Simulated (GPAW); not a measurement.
The Cl K edge of atom 2 in AgCl (Pm-3m), with 8 Ag at 2.97 Å (cubic, site symmetry m-3m), was computed in 2 ways: excited-electron core hole (neutral cell) and no core hole. Program and functional: GPAW, LDA, Gaussian full width 0.9 eV up to 4 eV, rising linearly to 3.5 eV at 25 eV; cells of 2 and 16 atoms (the run without a hole in the smaller).

Each run is counted from its own lowest empty level or Fermi level and scaled to a mean of 1 over its first 20 eV.

```
E (eV)  run 1  run 2
  -2.0   0.00   0.00
  -1.5   0.00   0.00
  -1.0   0.00   0.00
  -0.5   0.01   0.07
   0.0   0.06   0.37
   0.5   0.14   1.29
   1.0   0.26   2.14
   1.5   0.54   1.48
   2.0   1.29   0.60
   2.5   2.85   0.30
   3.0   2.75   0.29
   3.5   1.12   0.65
   4.0   0.31   1.18
   4.5   0.39   1.49
   5.0   0.73   1.24
   5.5   1.21   1.08
   6.0   1.59   1.15
   6.5   1.53   1.17
   7.0   1.41   0.88
   7.5   1.53   0.73
   8.0   1.52   0.93
   8.5   1.22   1.08
   9.0   0.96   0.97
   9.5   1.00   0.79
  10.0   1.14   0.70
  10.5   1.13   0.70
  11.0   0.99   0.72
  11.5   0.85   0.74
  12.0   0.78   0.76
  12.5   0.78   0.77
  13.0   0.81   0.73
  13.5   0.80   0.66
  14.0   0.78   0.61
  14.5   0.75   0.61
  15.0   0.71   0.67
  15.5   0.65   0.79
  16.0   0.60   0.95
  16.5   0.60   1.13
  17.0   0.64   1.31
  17.5   0.72   1.46
  18.0   0.84   1.56
  18.5   0.97   1.60
  19.0   1.11   1.57
  19.5   1.24   1.52
  20.0   1.33   1.46
  20.5   1.38   1.42
  21.0   1.40   1.40
  21.5   1.40   1.39
  22.0   1.40   1.38
  22.5   1.41   1.36
  23.0   1.42   1.32
  23.5   1.41   1.25
  24.0   1.40   1.16
  24.5   1.37   1.07
  25.0   1.32   0.98
  25.5   1.26   0.92
  26.0   1.19   0.88
  26.5   1.13   0.86
  27.0   1.07   0.87
  27.5   1.02   0.88
  28.0   0.98   0.89
  28.5   0.95   0.90
  29.0   0.93   0.91
  29.5   0.92   0.93
  30.0   0.91   0.95
  30.5   0.91   0.98
  31.0   0.92   1.00
  31.5   0.93   1.01
```

Q: Which run is which?

Run 1: no core hole (area from −2 to 6 eV 6.2, main maxima 2.7 eV (3.16), 6.1 eV (1.61), 7.8 eV (1.56) and 23.2 eV (1.42)). Run 2: excited-electron core hole (neutral cell) (area from −2 to 6 eV 6.4, main maxima 1.0 eV (2.14), 4.5 eV (1.49), 6.3 eV (1.20) and 18.5 eV (1.60)). With each curve scaled to its own mean, the area from −2 to 6 eV with the hole is 6.4 against 6.2, and the centre of weight from −1 to 20 eV moves by +0.8 eV (first and strongest maxima below 20 eV: 2.7 eV (3.16), 6.1 eV (1.61) and 7.8 eV (1.56) without the hole, 1.0 eV (2.14), 4.5 eV (1.49) and 18.5 eV (1.60) with it); the shape changes all the same, by 62 % r.m.s.

Run times and hardware (GPAW, LDA, AgCl, cutoff 430 eV), all on 4 MPI ranks of Arm Neoverse V2, shared host:

| run | atoms | k-mesh | spectrum's k-mesh | empty bands | core hole | wall time |
| --- | --- | --- | --- | --- | --- | --- |
| SCF | 2 | 7×7×7 | – | – | – | 3.2 s |
| core-level spectrum | 2 | 10×10×10 | 9×9×9 | 27 | – | 16 s |
| core-level spectrum | 16 | 4×4×4 | 5×5×5 | 195 | XCH | 6.8 min |

[Banner, clock and machine lines of the logs are left out without a mark of their own.]

[Logs are printed without paths, hosts, clocks, repeated set-up lines and the standing remarks that a program may print on its own settings, such as how far it seeks lower states.]

[Hosts, paths, dates, database ids (printed as entryN), source tags and the programs' standing remarks are cut or masked in the printed files.]

[Lists of maxima count a maximum above −3 eV only where it reaches 4 % of the highest in the window and stands out from its surroundings by 2 % of it (1.5 % where it reaches 55 %); shoulders and weaker maxima are passed over, and of the rest the first, up to two pre-edge ones and the few strongest are named.]
